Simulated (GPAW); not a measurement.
# Dielectric function and optical constants of PbS (Galena)

Wanted: where PbS (Galena) starts to absorb, how strongly, and its refractive index. The cell comes from an older database entry, whose edges can differ from later determinations, mostly by under a per cent.

Calculated with GPAW 26.7.0; DFT, PBE, plane-wave PAW (GPAW data sets), scalar-relativistic, RPA, optical limit.

The database entry behind the starting cell differs from later determinations by our own check (about 0.1 % short), so it need not match the best structure at ambient conditions.

## (1) Starting point

The structure is cubic, space group Fm-3m (No. 225). Conventional cell: a = 5.931 Å, b = 5.931 Å, c = 5.931 Å, α = 90.00°, β = 90.00°, γ = 90.00°. Pb has 6 S at 2.97 Å nearest. Nearest to S lie 6 Pb at 2.97 Å. Farther neighbours and most contacts between anions are not listed.

## (2) Ground state

First the ground state: is it a metal or has it a gap?

This step: DFT, PBE, plane-wave PAW (GPAW data sets), scalar-relativistic, ground state (GPAW 26.7.0).

Contents of gs.py:

```python
from ase import Atoms
from ase.dft.bandgap import bandgap
from gpaw import GPAW, PW, FermiDirac

atoms = Atoms(['Pb', 'S'],
              cell=[[0.000000000000, 2.965750000000, 2.965750000000],
                    [2.965750000000, 0.000000000000, 2.965750000000],
                    [2.965750000000, 2.965750000000, 0.000000000000]],
              scaled_positions=[[0.000000000000, 0.000000000000, 0.000000000000],
                                [0.500000000000, 0.500000000000, 0.500000000000]],
              pbc=[True, True, True])
atoms.calc = GPAW(mode=PW(500), xc='PBE', kpts={'size': (7, 7, 7), 'gamma': True},
                  occupations=FermiDirac(0.05), maxiter=150, txt='gs.txt')
print('energy (eV)', atoms.get_potential_energy())
print('Fermi level (eV)', atoms.calc.get_fermi_level())
print('valence electrons', atoms.calc.get_number_of_electrons())
print('gap (eV)', bandgap(atoms.calc, output=None)[0])
print('direct gap (eV)', bandgap(atoms.calc, direct=True, output=None)[0])
atoms.calc.write('gs.gpw')
```

Run with:

```sh
$ OMP_NUM_THREADS=1 python gs.py
```

Numbers of over 12 decimals in the logs are rounded to 6 here.

Output:

```text
__  _  _
 | _ |_)|_||  |
 |__||  | ||/\| - 26.7.0

Versions:
  Python: 3.12.14
  ASE:    3.29.0
  Numpy:  2.5.5
  Scipy:  1.18.1
  Libxc:  7.0.0

Input parameters:
  mode=PW(ecut=500.0),
  kpts=MonkhorstPack(size=(7, 7, 7), gamma=True),
  maxiter=150,
  occupations=Occupations(name='fermi-dirac', width=0.05, fixmagmom=False),
  xc=XC(name='PBE')

Diagonalizing LCAO Hamiltonian
Converting LCAO to pw mode

                S

       Pb

Atoms  # Å, Bohr magnetons
|   | symbol |        x |        y |        z |    initial magnetic moments |
| 0 |     Pb | 0.000000 | 0.000000 | 0.000000 | ( 0.0000,  0.0000,  0.0000) |
| 1 |      S | 2.965750 | 2.965750 | 2.965750 | ( 0.0000,  0.0000,  0.0000) |

Unit cell  # Å
| periodic |        x |        y |        z |  lengths |    angles |
|      yes | 0.000000 | 2.965750 | 2.965750 | 4.194204 | 60.000000 |
|      yes | 2.965750 | 0.000000 | 2.965750 | 4.194204 | 60.000000 |
|      yes | 2.965750 | 2.965750 | 0.000000 | 4.194204 | 60.000000 |

Number of symmetries: 48
Symmetry operations  # r_c * U_cc + t_c -> r_c
|    | kind |            matrix            |
|  0 |  σ   |  1, 0, 0,  1, 0,-1,  1,-1, 0 |
|  1 |  C2  |  1, 0, 0,  1,-1, 0,  1, 0,-1 |
|  2 |  E   |  1, 0, 0,  0, 1, 0,  0, 0, 1 |
|  3 |  σ   |  1, 0, 0,  0, 0, 1,  0, 1, 0 |
|  4 |  C4  |  1, 0,-1,  1, 0, 0,  1,-1, 0 |
|  5 |  S6  |  1, 0,-1,  1,-1, 0,  1, 0, 0 |
|  6 |  σ   |  1, 0,-1,  0, 1,-1,  0, 0,-1 |
|  7 |  C3  |  1, 0,-1,  0, 0,-1,  0, 1,-1 |
|  8 |  S6  |  1,-1, 0,  1, 0, 0,  1, 0,-1 |
|  9 |  C4  |  1,-1, 0,  1, 0,-1,  1, 0, 0 |
| 10 |  C3  |  1,-1, 0,  0,-1, 1,  0,-1, 0 |
| 11 |  σ   |  1,-1, 0,  0,-1, 0,  0,-1, 1 |
| 12 |  σ   |  0, 1, 0,  1, 0, 0,  0, 0, 1 |
| 13 |  C4  |  0, 1, 0,  0, 1,-1, -1, 1, 0 |
| 14 |  C3  |  0, 1, 0,  0, 0, 1,  1, 0, 0 |
| 15 |  S6  |  0, 1, 0, -1, 1, 0,  0, 1,-1 |
| 16 |  C2  |  0, 1,-1,  1, 0,-1,  0, 0,-1 |
| 17 |  σ   |  0, 1,-1,  0, 1, 0, -1, 1, 0 |
| 18 |  S4  |  0, 1,-1,  0, 0,-1,  1, 0,-1 |
| 19 |  C4  |  0, 1,-1, -1, 1, 0,  0, 1, 0 |
| 20 |  C3  |  0, 0, 1,  1, 0, 0,  0, 1, 0 |
| 21 |  σ   |  0, 0, 1,  0, 1, 0,  1, 0, 0 |
| 22 |  S6  |  0, 0, 1,  0,-1, 1, -1, 0, 1 |
| 23 |  C4  |  0, 0, 1, -1, 0, 1,  0,-1, 1 |
| 24 |  S4  |  0, 0,-1,  1, 0,-1,  0, 1,-1 |
| 25 |  C3  |  0, 0,-1,  0, 1,-1,  1, 0,-1 |
| 26 |  C2  |  0, 0,-1,  0,-1, 0, -1, 0, 0 |
| 27 |  S6  |  0, 0,-1, -1, 0, 0,  0,-1, 0 |
| 28 |  S4  |  0,-1, 1,  1,-1, 0,  0,-1, 0 |
| 29 |  C4  |  0,-1, 1,  0, 0, 1, -1, 0, 1 |
| 30 |  C2  |  0,-1, 1,  0,-1, 0,  1,-1, 0 |
| 31 |  σ   |  0,-1, 1, -1, 0, 1,  0, 0, 1 |
| 32 |  C3  |  0,-1, 0,  1,-1, 0,  0,-1, 1 |
| 33 |  S6  |  0,-1, 0,  0, 0,-1, -1, 0, 0 |
| 34 |  S4  |  0,-1, 0,  0,-1, 1,  1,-1, 0 |
| 35 |  C2  |  0,-1, 0, -1, 0, 0,  0, 0,-1 |
| 36 |  C2  | -1, 1, 0,  0, 1, 0,  0, 1,-1 |
| 37 |  S6  | -1, 1, 0,  0, 1,-1,  0, 1, 0 |
| 38 |  S4  | -1, 1, 0, -1, 0, 1, -1, 0, 0 |
| 39 |  C3  | -1, 1, 0, -1, 0, 0, -1, 0, 1 |
| 40 |  S6  | -1, 0, 1,  0, 0, 1,  0,-1, 1 |
| 41 |  C2  | -1, 0, 1,  0,-1, 1,  0, 0, 1 |
| 42 |  C3  | -1, 0, 1, -1, 1, 0, -1, 0, 0 |
| 43 |  S4  | -1, 0, 1, -1, 0, 0, -1, 1, 0 |
| 44 |  C2  | -1, 0, 0,  0, 0,-1,  0,-1, 0 |
| 45 |  i   | -1, 0, 0,  0,-1, 0,  0, 0,-1 |
| 46 |  σ   | -1, 0, 0, -1, 1, 0, -1, 0, 1 |
| 47 |  C2  | -1, 0, 0, -1, 0, 1, -1, 1, 0 |

BZ-sampling:
  Number of BZ points: 343
  Number of IBZ points: 20

  Monkhorst-Pack size: [7, 7, 7]
  Monkhorst-Pack shift: [0, 0, 0]

K-points  # in reciprocal-cell coordinates
|     |                                coordinates |     weight |
|   0 | (  0.00000000,   0.00000000,   0.00000000) | 0.00291545 |
|   1 | (  0.14285714,   0.14285714,   0.00000000) | 0.01749271 |
|   2 | (  0.14285714,   0.14285714,   0.14285714) | 0.02332362 |
|   3 | (  0.28571429,   0.14285714,   0.14285714) | 0.03498542 |
|   4 | (  0.28571429,   0.28571429,   0.00000000) | 0.01749271 |
|   5 | (  0.28571429,   0.28571429,   0.14285714) | 0.06997085 |
|   6 | (  0.28571429,   0.28571429,   0.28571429) | 0.02332362 |
|   7 | (  0.42857143,  -0.28571429,  -0.28571429) | 0.03498542 |
|   8 | (  0.42857143,   0.28571429,  -0.42857143) | 0.13994169 |
|   9 | (  0.42857143,   0.28571429,  -0.28571429) | 0.06997085 |
| ... |                                            |            |
|  19 | (  0.42857143,   0.42857143,   0.42857143) | 0.02332362 |

Plane wave coefficients: 1363
Cutoff: 500.0 eV

Spin-components: 1 (collinear spins)
Bands:           13
Projectors:      11
Spin-degeneracy: 2
Datatype:        complex128

Parallelization:
  kpt:    1
  domain: 1
  band:   1

Density:
  Valence electrons: 20.0
  Components: 1
  Grid points: [24 24 24]
  Charge: 0.0  # |e|

Potential:
  Grid points: [24 24 24]

species:
  Pb:
    name:    Lead
    id:
    Z:       82.0
    valence: 14
    core:    68
    charge:  0.0  # [|e|]
    compensation charges:
      type: gauss
      rc: 0.38  # [Å]
      lmax: 2
    cutoffs:
      filter: 2.36  # [Å]
      core: 2.43  # [Å]
    projectors
    | kind |    occ | energy [eV] | rcut [Å] |
    |   6s |  2.000 |     -11.969 |    1.259 |
    |   6p |  2.000 |      -3.506 |    1.275 |
    |   5d | 10.000 |     -21.211 |    1.217 |
    |    s |        |      15.243 |    1.259 |
    |    p |        |      23.705 |    1.275 |
    |    d |        |       6.001 |    1.217 |

    Using partial waves for Pb as LCAO basis

  S:
    name:    Sulfur
    id:
    Z:       16.0
    valence: 6
    core:    10
    charge:  0.0  # [|e|]
    compensation charges:
      type: gauss
      rc: 0.24  # [Å]
      lmax: 2
    cutoffs:
      filter: 1.77  # [Å]
      core: 1.66  # [Å]
    projectors
    | kind |    occ | energy [eV] | rcut [Å] |
    |   3s |  2.000 |     -17.254 |    0.974 |
    |   3p |  4.000 |      -7.008 |    0.979 |
    |    s |        |       9.957 |    0.974 |
    |    p |        |      20.203 |    0.979 |
    |    d |        |       0.000 |    0.900 |

    Using partial waves for S as LCAO basis

Reference energy: -578132.083262  # eV

eigensolver:
  PPCG
  Converge bands: occupied
  niter=2

density mixing:
  MSR1-Mixer
  Pratt-step length: 0.05
  Maximum mixing coefficient: 0.75
  Old densities: 10
  SVD Regularization: 0.005
  Good broyden scale: 1.0
  Trust region scale: 1.0
  Backstep threshold: 4.0
  History deletion threshold: 6.0
  Fourier metric: weight=20.0, sigma=0.015

occupation numbers:
  Fermi-Dirac:
    width: 0.0500  # eV

poisson solver:
  ecut: 4000.0  # eV

xc functional:
  name: PBE with 2 nearest neighbor stencil

convergence criteria:
- Maximum [total energy] change in last 3 cyles: 0.0005 eV / valence electron
- Maximum integral of absolute [dens]ity change: 0.0001 electrons / valence electron
- Maximum integral of absolute [eigenst]ate change: 4e-08 eV^2 / valence electron
maximum number of iterations: 150

SCF iterations
|iter     |      energy | eigst |  dens |
|iter:   1||   -9.393626 | -0.01 |       |
|iter:   2||   -9.289184 | -1.64 | -1.16 |
|iter:   3||   -8.963670 | -1.32 | -1.21 |
|iter:   4||   -8.965045 | -3.31 | -1.77 |
|iter:   5||   -8.966327c| -4.15 | -2.14 |
|iter:   6||   -8.966392c| -5.20 | -3.08 |
|iter:   7||   -8.966399c| -6.45 | -3.58 |
|iter:   8||   -8.966399c| -7.39 | -4.31c|
|iter:   9||   -8.966399c| -7.61c| -4.97c|

Converged in 9 steps
SCF loop duration: 7.244 s (0.805 s/step)
Energy contributions relative to reference atoms: (reference = -578132.083262)

Energy contributions:
  Kinetic:          18.586964
  Coulomb:         -18.936586
  Zero:              0.022975
  External:          0.000000
  Xc:               -8.639750
  Entropy:          -0.000004
  Spinorbit:         0.000000
  ----------------------------
  Free energy:      -8.966401
  Extrapolated:     -8.966399

dipole moment: (-25.073549, -25.073549, -25.073549)  # |e|*Ang

Fermi level: 6.460
Eigenvalues  # (at kpt = [0.000, 0.000, 0.000])
| band index |      eig [eV] | occ [0-2] |
|          0 |       -10.582 |     2.000 |
|        ... |               |           |
|          2 |       -10.582 |     2.000 |
|          3 |       -10.573 |     2.000 |
|          4 |       -10.573 |     2.000 |
|          5 |        -7.359 |     2.000 |
|          6 |         0.258 |     2.000 |
|          7 |         4.049 |     2.000 |
|          8 |         4.049 |     2.000 |
|          9 |         4.049 |     2.000 |
|         10 |        11.415 |     0.000 |
|         11 |        11.415 |     0.000 |
|         12 |        11.415 |     0.000 |

Gap: 0.930 eV
Transition (v -> c):
  (s=0, k=19, n=9, [0.43, 0.43, 0.43]) -> (s=0, k=19, n=10, [0.43, 0.43, 0.43])
No difference between direct/indirect transitions

--- standard output ---
energy (eV) -8.966399
Fermi level (eV) 6.459980
valence electrons 20.0
gap (eV) 0.930054
direct gap (eV) 0.930054
```

The job ended after 9.1 s (1 thread of Arm Neoverse V1, shared host; peak memory 0.14 GiB).

Numbers from this step:

- energy: -8.966 eV
- Fermi energy: 6.460 eV
- gap on the k-mesh: 0.9301 eV
- direct gap on the mesh: 0.9301 eV
- electrons: 20

There is a gap, 0.93 eV on this mesh (points off the mesh can give less), so no carriers' term is needed.

## (3) Bands for the response

The response needs many more empty bands than the density does.

This step: DFT, PBE, plane-wave PAW (GPAW data sets), scalar-relativistic, bands at fixed density (GPAW 26.7.0).

Contents of nscf.py:

```python
from ase.dft.bandgap import bandgap
from gpaw import GPAW, FermiDirac

calc = GPAW('gs.gpw').fixed_density(kpts={'size': (10, 10, 10), 'gamma': True}, nbands=43, convergence={'bands': 37},
                                    occupations=FermiDirac(0.001), txt='nscf.txt')
print('gap (eV)', bandgap(calc, output=None)[0])
print('direct gap (eV)', bandgap(calc, direct=True, output=None)[0])
print('top band over the Fermi level (eV)', min(calc.get_eigenvalues(kpt=k)[36] for k in range(len(calc.get_ibz_k_points()))) - calc.get_fermi_level())
calc.write('full.gpw', mode='all')
```

Run with:

```sh
$ OMP_NUM_THREADS=1 python nscf.py
```

Output:

```text
Diagonalizing LCAO Hamiltonian
Converting LCAO to pw mode
convergence criteria:
- Maximum integral of absolute [eigenst]ate change: 4e-08 eV^2 / valence electron
maximum number of iterations: 150

SCF iterations
|iter     |      energy | eigst |  dens |
|iter:   1||             | +3.62 |       |
|iter:   2||             | +2.21 |       |
|iter:   3||             | +1.30 |       |
|iter:   4||             | +0.42 |       |
|iter:   5||             | -0.25 |       |
|iter:   6||             | -0.95 |       |
|iter:   7||             | -1.58 |       |
|iter:   8||             | -2.25 |       |
|iter:   9||             | -2.96 |       |
|iter:  10||             | -3.64 |       |
|iter:  11||             | -4.30 |       |
|iter:  12||             | -4.88 |       |
|iter:  13||             | -5.44 |       |
|iter:  14||             | -5.95 |       |
|iter:  15||             | -6.42 |       |
|iter:  16||             | -6.93 |       |
|iter:  17||             | -7.35 |       |
|iter:  18||             | -7.80c|       |
SCF steps: 18
  __  _  _
 | _ |_)|_||  |
 |__||  | ||/\| - 26.7.0

Versions:
  Python: 3.12.14
  ASE:    3.29.0
  Numpy:  2.5.5
  Scipy:  1.18.1
  Libxc:  7.0.0

Input parameters:
  mode=PW(ecut=500.0),
  convergence={'bands': 37},
  gpts=array([24, 24, 24]),
  kpts=MonkhorstPack(size=(10, 10, 10), gamma=True),
  maxiter=150,
  nbands=43,
  occupations=Occupations(name='fermi-dirac', width=0.001, fixmagmom=False),
  parallel={},
  xc=XC(name='PBE')

--- standard output ---
gap (eV) 0.310103
direct gap (eV) 0.310103
top band over the Fermi level (eV) 29.343484
```

Wall time 95 s (1 thread); peak memory 0.2 GiB.

Read-outs, printed or worked out from the files:

```
gap on the k-mesh      : 0.3101 eV
direct gap on the mesh : 0.3101 eV
```

(Continued in part 2 of 2.)

[Machine, clock and banner lines and Python warnings are left out of the logs.]

[Logs are printed without paths, hosts, clocks, repeated set-up lines and the standing remarks that a program may print on its own settings, such as how far it seeks lower states.]

[Hosts, paths, dates, database ids (printed as entryN), source tags and the programs' standing remarks are cut or masked in the printed files.]
